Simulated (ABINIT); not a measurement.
# Completion of the band sum in GW: TlBr (Fm-3m), part 2 of 2

Wanted: gap and time of TlBr (Fm-3m) with truncated and completed band sums.

ABINIT 10.8.3; LDA and many-body steps on it, plane waves. Known limits of the many-body steps: not at the basis limit; exchange with frozen shells missing; no spin-orbit coupling.

So far. Step 3 (Screening, 4×4×4 mesh, 113 bands, screening to 152.4 eV): Local fields lower ε∞ by 18 %. Step 4 (113 bands): The gap on the mesh goes from 1.96 eV to 3.32 eV, a correction of +1.36 eV.

## 6. 19 bands

This step: G0W0 on LDA, plane waves, norm-conserving pseudopotentials.

The input, run.abi:

```
acell 3*1.0 Angstrom
rprim 
  0.000000000000 3.342041763500 3.342041763500
  3.342041763500 -0.000000000000 3.342041763500
  3.342041763500 3.342041763500 0.000000000000
ntypat 2
znucl 81 35
natom 2
typat 1 2
xred 
  0.000000000000 0.000000000000 0.000000000000
  0.500000000000 0.500000000000 0.500000000000
pp_dirpath "pseudos"
pseudos "Tl.upf, Br.upf"
ecut 27
ngkpt 4 4 4
nshiftk 1
shiftk 0 0 0
kptopt 1
chksymbreak 0
istwfk *1
occopt 1
irdwfk 1
optdriver 4
nband 19
gwcalctyp 0
ecutsigx 27
symsigma 1
nkptgw 2
kptgw 
  0.5000000000 0.0000000000 0.0000000000
  0.0000000000 0.0000000000 0.0000000000
bdgw 
  8 13
  8 13
ecuteps 5.6
irdscr 1
ppmodel 1
indata_prefix "in"
outdata_prefix "out"
tmpdata_prefix "tmp"
```

Launch:

```
> OMP_NUM_THREADS=1 mpirun -n 4 abinit run.abi > log
```

The program printed:

```text
.Version 10.8.3 of ABINIT. v10.8.2 released Aug 2026.

 Symmetries : space group Fm -3 m (#225); Bravais cF (face-center cubic)
[... echo of the input left out ...]
== DATASET  1 ==================================================================
-   mpi_nproc: 4, omp_nthreads: 1 (-1 if OMP is not activated)

--- !DatasetInfo
iteration_state: {dtset: 1, }
dimensions: {natom: 2, nkpt: 8, mband: 19, nsppol: 1, nspinor: 1, nspden: 1, mpw: 3389, }
cutoff_energies: {ecut:  27.0, pawecutdg:  -1.0, }
electrons: {nelect:   2.00000000E+01, charge:   0.00000000E+00, occopt:   1.00000000E+00, tsmear:   1.00000000E-02, }

 SIGMA: Calculation of the GW corrections

 Based on a program developped by R.W. Godby, V. Olevano, G. Onida, and L. Reining.
 Incorporated in ABINIT by V. Olevano, G.-M. Rignanese, and M. Torrent.
.Using double precision arithmetic ; gwpc =  8

[... cell and pseudopotentials left out ...]
--------------------------------------------------------------------------------

 ==== K-mesh for the wavefunctions ====
 Number of points in the irreducible wedge :     8
[... list of points left out ...]
 Together with 48 symmetry operations and time-reversal symmetry
 yields    64 points in the full Brillouin Zone.

 ==== Q-mesh for screening function ====
 Number of points in the irreducible wedge :     8
[... list of points left out ...]
 Together with 48 symmetry operations and time-reversal symmetry
 yields    64 points in the full Brillouin Zone.

 vcoul_init : cutoff-mode = AUXILIARY_FUNCTION
 q-points for optical limit:   1
     1)      0.000010    0.000020    0.000030
 setmesh: FFT mesh size selected  =    45x   45x   45
          total number of points  =        91125

 Number of electrons calculated from density =   20.0000; Expected =   20.0000
[...]
number of omega for Sigma on real axis              0
 max omega for Sigma on real axis  [eV]           0.00
 zcut for avoiding poles [eV]                     0.10

 EPSILON^-1 parameters (SCR file):
 dimension of the eps^-1 matrix on file            331
 dimension of the eps^-1 matrix used               331
 number of plane-waves for wavefunctions          3383
 number of bands                                    19
 number of q-points in IBZ                           8
 number of frequencies                               2
 number of real frequencies                          1
 number of imag frequencies                          1

 matrix elements of self-energy operator (all in [eV])

 Perturbative Calculation

--- !SelfEnergy_ee
iteration_state: {dtset: 1, }
kpoint     : [   0.500,    0.000,    0.000, ]
spin       : 1
KS_gap     :    1.960
QP_gap     :    3.011
Delta_QP_KS:    1.051
data: !SigmaeeData |
     Band     E0 <VxcDFT>   SigX SigC(E0)      Z dSigC/dE  Sig(E)    E-E0       E
        8  -0.517 -12.650 -16.233   3.489   0.765  -0.308 -12.722  -0.073  -0.589
        9  -0.517 -12.650 -16.233   3.489   0.765  -0.308 -12.722  -0.073  -0.589
       10   0.887 -13.283 -15.695   2.500   0.795  -0.259 -13.213   0.070   0.957
[...]
--- !SelfEnergy_ee
iteration_state: {dtset: 1, }
kpoint     : [   0.000,    0.000,    0.000, ]
spin       : 1
KS_gap     :    7.607
QP_gap     :    9.300
Delta_QP_KS:    1.692
data: !SigmaeeData |
     Band     E0 <VxcDFT>   SigX SigC(E0)      Z dSigC/dE  Sig(E)    E-E0       E
[...]
12   6.931 -10.130  -6.056  -2.147   0.804  -0.244  -8.581   1.549   8.480
       13   6.931 -10.130  -6.056  -2.147   0.804  -0.244  -8.581   1.549   8.480

== END DATASET(S) ==============================================================
================================================================================

 -outvars: echo values of variables after computation  --------
           etotal      0.0000000000E+00
            nband          19
             nkpt           8
          spgroup         225
 [... the other variables as echoed above ...]

 Calculation completed.
```

Run time: 6.4 s. Hardware: 4 MPI ranks of Arm Neoverse V1, shared host; peak memory 0.72 GiB.

Numbers from this step:

```
G0W0 gap on the points computed              : 3.011 eV
starting gap on the mesh                     : 1.960 eV
k of the valence top                         : 0.5, 0, 0
k of the conduction bottom                   : 0.5, 0, 0
Z at the valence top                         : 0.795
Z at the conduction bottom                   : 0.829
least direct G0W0 gap on the computed points : 3.011 eV
```

Against G0W0 in ABINIT (4×4×4 mesh, 113 bands, screening to 152.4 eV, Godby-Needs plasmon pole), the gap moves by −0.309 eV.

## 7. Screening, 4×4×4 mesh, 19 bands, screening to 152.4 eV

This step: RPA screening on LDA, plane waves, norm-conserving pseudopotentials.

run.abi: that of step 6 with these lines changed.

```diff
@@ -23,17 +23,10 @@
 irdwfk 1
-optdriver 4
+optdriver 3
 nband 19
-gwcalctyp 0
-ecutsigx 27
-symsigma 1
-nkptgw 2
-kptgw 
-  0.5000000000 0.0000000000 0.0000000000
-  0.0000000000 0.0000000000 0.0000000000
-bdgw 
-  8 13
-  8 13
 ecuteps 5.6
-irdscr 1
-ppmodel 1
+inclvkb 2
+awtr 1
+symchi 1
+gwcomp 1
+gwencomp 1.5
 indata_prefix "in"
```

The program printed:

```text
.Version 10.8.3 of ABINIT. v10.8.2 released Aug 2026.

 Symmetries : space group Fm -3 m (#225); Bravais cF (face-center cubic)
[... echo of the input left out ...]
== DATASET  1 ==================================================================
-   mpi_nproc: 4, omp_nthreads: 1 (-1 if OMP is not activated)

--- !DatasetInfo
iteration_state: {dtset: 1, }
dimensions: {natom: 2, nkpt: 8, mband: 19, nsppol: 1, nspinor: 1, nspden: 1, mpw: 3389, }
cutoff_energies: {ecut:  27.0, pawecutdg:  -1.0, }
[...]
--------------------------------------------------------------------------------
[... chi0 elements left out ...]
 For q-point:  0.000010 0.000020 0.000030
  dielectric constant =   5.2639
  dielectric constant without local fields =   6.0295

  Average fulfillment of the sum rule on Im[epsilon] for q-point    1 :    162.78  [%]
[... wings left out ...]
  q-point number  2        q = ( 0.250000, 0.000000, 0.000000) [r.l.u.]
--------------------------------------------------------------------------------
[... chi0 elements left out ...]
  Average fulfillment of the sum rule on Im[epsilon] for q-point    2 :    196.86  [%]

 [... 6 further q-points ...]
```

It took 32 s on 4 MPI ranks; peak memory 0.75 GiB.

This step gave:

| Quantity | Value |
| --- | --- |
| ε∞ with local fields, on this mesh, along the program's q direction | 5.264 |
| the same without local fields | 6.029 |
| plasma frequency | 19.22 eV |
| plane waves in the screening matrix | 331 |

## 8. 19 bands, completed

This step: G0W0 on LDA, plane waves, norm-conserving pseudopotentials.

run.abi: that of step 7 with these lines changed.

```diff
@@ -23,8 +23,17 @@
 irdwfk 1
-optdriver 3
+optdriver 4
 nband 19
+gwcalctyp 0
+ecutsigx 27
+symsigma 1
+nkptgw 2
+kptgw 
+  0.5000000000 0.0000000000 0.0000000000
+  0.0000000000 0.0000000000 0.0000000000
+bdgw 
+  8 13
+  8 13
 ecuteps 5.6
-inclvkb 2
-awtr 1
-symchi 1
+irdscr 1
+ppmodel 1
 gwcomp 1
```

The program printed:

```text
.Version 10.8.3 of ABINIT. v10.8.2 released Aug 2026.

 Symmetries : space group Fm -3 m (#225); Bravais cF (face-center cubic)
[... echo of the input left out ...]
== DATASET  1 ==================================================================
-   mpi_nproc: 4, omp_nthreads: 1 (-1 if OMP is not activated)

--- !DatasetInfo
iteration_state: {dtset: 1, }
dimensions: {natom: 2, nkpt: 8, mband: 19, nsppol: 1, nspinor: 1, nspden: 1, mpw: 3389, }
cutoff_energies: {ecut:  27.0, pawecutdg:  -1.0, }
[...]
Band     E0 <VxcDFT>   SigX SigC(E0)      Z dSigC/dE  Sig(E)    E-E0       E
[...]
12   6.931 -10.130  -6.056  -3.129   0.815  -0.227  -9.360   0.770   7.701
       13   6.931 -10.130  -6.056  -3.129   0.815  -0.227  -9.360   0.770   7.701

== END DATASET(S) ==============================================================
================================================================================

 -outvars: echo values of variables after computation  --------
           etotal      0.0000000000E+00
            nband          19
             nkpt           8
          spgroup         225
 [... the other variables as echoed above ...]

 Calculation completed.
```

The job ended after 6.8 s (4 MPI ranks; peak memory 0.72 GiB).

Numbers from this step:

- G0W0 gap on the points computed: 3.491 eV
- starting gap on the mesh: 1.960 eV
- k of the valence top: 0.5, 0, 0
- k of the conduction bottom: 0.5, 0, 0
- least direct G0W0 gap on the computed points: 3.491 eV

Against G0W0 in ABINIT (4×4×4 mesh, 113 bands, screening to 152.4 eV, Godby-Needs plasmon pole), the gap moves by +0.171 eV.

## 9. Screening, 4×4×4 mesh, 46 bands, screening to 152.4 eV

This step: RPA screening on LDA, plane waves, norm-conserving pseudopotentials.

run.abi: that of step 8 with these lines changed.

```diff
@@ -23,19 +23,8 @@
 irdwfk 1
-optdriver 4
-nband 19
-gwcalctyp 0
-ecutsigx 27
-symsigma 1
-nkptgw 2
-kptgw 
-  0.5000000000 0.0000000000 0.0000000000
-  0.0000000000 0.0000000000 0.0000000000
-bdgw 
-  8 13
-  8 13
+optdriver 3
+nband 46
 ecuteps 5.6
-irdscr 1
-ppmodel 1
-gwcomp 1
-gwencomp 1.5
+inclvkb 2
+awtr 1
+symchi 1
 indata_prefix "in"
```

The program printed:

```text
.Version 10.8.3 of ABINIT. v10.8.2 released Aug 2026.

 Symmetries : space group Fm -3 m (#225); Bravais cF (face-center cubic)
[... echo of the input left out ...]
== DATASET  1 ==================================================================
-   mpi_nproc: 4, omp_nthreads: 1 (-1 if OMP is not activated)

--- !DatasetInfo
iteration_state: {dtset: 1, }
dimensions: {natom: 2, nkpt: 8, mband: 46, nsppol: 1, nspinor: 1, nspden: 1, mpw: 3389, }
cutoff_energies: {ecut:  27.0, pawecutdg:  -1.0, }
[...]
--------------------------------------------------------------------------------
[... chi0 elements left out ...]
 For q-point:  0.000010 0.000020 0.000030
  dielectric constant =   5.1573
  dielectric constant without local fields =   6.2279

  Average fulfillment of the sum rule on Im[epsilon] for q-point    1 :     53.03  [%]
[... wings left out ...]
  q-point number  2        q = ( 0.250000, 0.000000, 0.000000) [r.l.u.]
--------------------------------------------------------------------------------
[... chi0 elements left out ...]
  Average fulfillment of the sum rule on Im[epsilon] for q-point    2 :     80.31  [%]

 [... 6 further q-points ...]
```

It took 13 s on 4 MPI ranks; peak memory 0.71 GiB; 53 s of CPU time.

This step gave:

```
ε∞ with local fields, on this mesh, along the program's q direction : 5.157
the same without local fields                                       : 6.228
plasma frequency                                                    : 19.22 eV
plane waves in the screening matrix                                 : 331
```

## 10. 46 bands

This step: G0W0 on LDA, plane waves, norm-conserving pseudopotentials.

run.abi: that of step 9 with these lines changed.

```diff
@@ -23,8 +23,17 @@
 irdwfk 1
-optdriver 3
+optdriver 4
 nband 46
+gwcalctyp 0
+ecutsigx 27
+symsigma 1
+nkptgw 2
+kptgw 
+  0.5000000000 0.0000000000 0.0000000000
+  0.0000000000 0.0000000000 0.0000000000
+bdgw 
+  8 13
+  8 13
 ecuteps 5.6
-inclvkb 2
-awtr 1
-symchi 1
+irdscr 1
+ppmodel 1
 indata_prefix "in"
```

The program printed:

```text
.Version 10.8.3 of ABINIT. v10.8.2 released Aug 2026.

 Symmetries : space group Fm -3 m (#225); Bravais cF (face-center cubic)
[... echo of the input left out ...]
== DATASET  1 ==================================================================
-   mpi_nproc: 4, omp_nthreads: 1 (-1 if OMP is not activated)

--- !DatasetInfo
iteration_state: {dtset: 1, }
dimensions: {natom: 2, nkpt: 8, mband: 46, nsppol: 1, nspinor: 1, nspden: 1, mpw: 3389, }
cutoff_energies: {ecut:  27.0, pawecutdg:  -1.0, }
[...]
Band     E0 <VxcDFT>   SigX SigC(E0)      Z dSigC/dE  Sig(E)    E-E0       E
[...]
12   6.931 -10.130  -6.056  -2.873   0.804  -0.244  -9.165   0.965   7.896
       13   6.931 -10.130  -6.056  -2.873   0.804  -0.244  -9.165   0.965   7.896

== END DATASET(S) ==============================================================
================================================================================

 -outvars: echo values of variables after computation  --------
           etotal      0.0000000000E+00
            nband          46
             nkpt           8
          spgroup         225
 [... the other variables as echoed above ...]

 Calculation completed.
```

Elapsed: 11 s, on 4 MPI ranks; peak memory 0.83 GiB.

This step gave:

* G0W0 gap on the points computed: 3.104 eV
* starting gap on the mesh: 1.960 eV
* k of the valence top: 0.5, 0, 0
* k of the conduction bottom: 0.5, 0, 0
* least direct G0W0 gap on the computed points: 3.104 eV

Against G0W0 in ABINIT (4×4×4 mesh, 113 bands, screening to 152.4 eV, Godby-Needs plasmon pole), the gap moves by −0.216 eV.

## 11. Screening, 4×4×4 mesh, 46 bands, screening to 152.4 eV

This step: RPA screening on LDA, plane waves, norm-conserving pseudopotentials.

run.abi: that of step 10 with these lines changed.

```diff
@@ -23,17 +23,10 @@
 irdwfk 1
-optdriver 4
+optdriver 3
 nband 46
-gwcalctyp 0
-ecutsigx 27
-symsigma 1
-nkptgw 2
-kptgw 
-  0.5000000000 0.0000000000 0.0000000000
-  0.0000000000 0.0000000000 0.0000000000
-bdgw 
-  8 13
-  8 13
 ecuteps 5.6
-irdscr 1
-ppmodel 1
+inclvkb 2
+awtr 1
+symchi 1
+gwcomp 1
+gwencomp 3
 indata_prefix "in"
```

The program printed:

```text
.Version 10.8.3 of ABINIT. v10.8.2 released Aug 2026.

 Symmetries : space group Fm -3 m (#225); Bravais cF (face-center cubic)
[... echo of the input left out ...]
== DATASET  1 ==================================================================
-   mpi_nproc: 4, omp_nthreads: 1 (-1 if OMP is not activated)

--- !DatasetInfo
iteration_state: {dtset: 1, }
dimensions: {natom: 2, nkpt: 8, mband: 46, nsppol: 1, nspinor: 1, nspden: 1, mpw: 3389, }
cutoff_energies: {ecut:  27.0, pawecutdg:  -1.0, }
[...]
--------------------------------------------------------------------------------
[... chi0 elements left out ...]
 For q-point:  0.000010 0.000020 0.000030
  dielectric constant =   5.2225
  dielectric constant without local fields =   6.2279

  Average fulfillment of the sum rule on Im[epsilon] for q-point    1 :    208.51  [%]
[... wings left out ...]
  q-point number  2        q = ( 0.250000, 0.000000, 0.000000) [r.l.u.]
--------------------------------------------------------------------------------
[... chi0 elements left out ...]
  Average fulfillment of the sum rule on Im[epsilon] for q-point    2 :    224.33  [%]

 [... 6 further q-points ...]
```

Wall time 33 s (4 MPI ranks); peak memory 0.87 GiB.

This step gave:

```
ε∞ with local fields, on this mesh, along the program's q direction : 5.223
the same without local fields                                       : 6.228
plasma frequency                                                    : 19.22 eV
plane waves in the screening matrix                                 : 331
```

## 12. 46 bands, completed

This step: G0W0 on LDA, plane waves, norm-conserving pseudopotentials.

run.abi: that of step 11 with these lines changed.

```diff
@@ -23,8 +23,17 @@
 irdwfk 1
-optdriver 3
+optdriver 4
 nband 46
+gwcalctyp 0
+ecutsigx 27
+symsigma 1
+nkptgw 2
+kptgw 
+  0.5000000000 0.0000000000 0.0000000000
+  0.0000000000 0.0000000000 0.0000000000
+bdgw 
+  8 13
+  8 13
 ecuteps 5.6
-inclvkb 2
-awtr 1
-symchi 1
+irdscr 1
+ppmodel 1
 gwcomp 1
```

The program printed:

```text
.Version 10.8.3 of ABINIT. v10.8.2 released Aug 2026.

 Symmetries : space group Fm -3 m (#225); Bravais cF (face-center cubic)
[... echo of the input left out ...]
== DATASET  1 ==================================================================
-   mpi_nproc: 4, omp_nthreads: 1 (-1 if OMP is not activated)

--- !DatasetInfo
iteration_state: {dtset: 1, }
dimensions: {natom: 2, nkpt: 8, mband: 46, nsppol: 1, nspinor: 1, nspden: 1, mpw: 3389, }
cutoff_energies: {ecut:  27.0, pawecutdg:  -1.0, }
[...]
Band     E0 <VxcDFT>   SigX SigC(E0)      Z dSigC/dE  Sig(E)    E-E0       E
[...]
12   6.931 -10.130  -6.056  -3.236   0.802  -0.246  -9.458   0.672   7.603
       13   6.931 -10.130  -6.056  -3.236   0.802  -0.246  -9.458   0.672   7.603

== END DATASET(S) ==============================================================
================================================================================

 -outvars: echo values of variables after computation  --------
           etotal      0.0000000000E+00
            nband          46
             nkpt           8
          spgroup         225
 [... the other variables as echoed above ...]

 Calculation completed.
```

Elapsed: 12 s, on 4 MPI ranks; peak memory 0.84 GiB; 47 s of CPU time.

This step gave:

- G0W0 gap on the points computed: 3.312 eV
- starting gap on the mesh: 1.960 eV
- k of the valence top: 0.5, 0, 0
- k of the conduction bottom: 0.5, 0, 0
- least direct G0W0 gap on the computed points: 3.312 eV

Against G0W0 in ABINIT (4×4×4 mesh, 113 bands, screening to 152.4 eV, Godby-Needs plasmon pole), the gap moves by −0.008 eV.

## 13. The runs together

Times are wall times on 4 MPI ranks of Arm Neoverse V1, shared host, good to a factor of about two. A run's time includes the screening step that it read.

```tsv
run	mesh	bands	screening cutoff (eV)	DFT gap (eV)	gap on the mesh (eV)	direct (eV)	ε∞ used	time
113 bands	4×4×4	113	152.4	1.960	3.320	3.320	5.17	60 s
19 bands	4×4×4	19	152.4	1.960	3.011	3.011	5.10	12 s
19 bands, completed	4×4×4	19	152.4	1.960	3.491	3.491	5.26	38 s
46 bands	4×4×4	46	152.4	1.960	3.104	3.104	5.16	24 s
46 bands, completed	4×4×4	46	152.4	1.960	3.312	3.312	5.22	45 s
```

## 14. Outcome

- 113 bands: 3.320 eV
- 19 bands: 3.011 eV
- 19 bands, completed: 3.491 eV
- 46 bands: 3.104 eV
- 46 bands, completed: 3.312 eV

In words: 19 bands: −0.309 eV against 113 bands. 19 bands, completed: +0.171 eV against 113 bands. 46 bands: −0.216 eV against 113 bands. 46 bands, completed: −0.008 eV against 113 bands. The row with most bands is itself short of the limit, so it is no exact reference, and agreement of a truncated run with it can be a cancellation between the edges. In the G0W0 runs levels were corrected at 2 k points alone, so a gap called «on the mesh» is the least over those, and an edge elsewhere would be missed. Where an edge is built on 6p states of lead, bismuth or thallium, scalar-relativistic gaps usually stand too wide, by a few tenths to over one eV. The norm-conserving file of at least one element keeps a d shell over frozen s and p shells of the same row. Exchange with those shells is missing from the self-energy, an error of 0.3 to 0.9 eV in cases checked, whose sign depends on which edge lies on those atoms. The many-body steps are scalar-relativistic: spin-orbit coupling is not in them.

[Paths, hosts, dates, memory and timing lines, banners, echoed tables and standing remarks are left out of the program output.]

[Logs are printed without paths, hosts, clocks, repeated set-up lines and the standing remarks that a program may print on its own settings, such as how far it seeks lower states.]

[Runs of the session that timed out or met a known fault of the program may be left out.]

[Hosts, paths, dates, database ids (printed as entryN), source tags and the programs' standing remarks are cut or masked in the printed files.]

[G0W0 gaps are taken among the corrected bands and points alone; a level outside them can change the order at an edge.]

[Where the unnamed code stands beside ABINIT at settings called matched, ABINIT's density can come from a denser mesh and the files from another edition; pairs whose starting gaps differed by over 0.03 eV were left out, so agreement reads better than it is.]
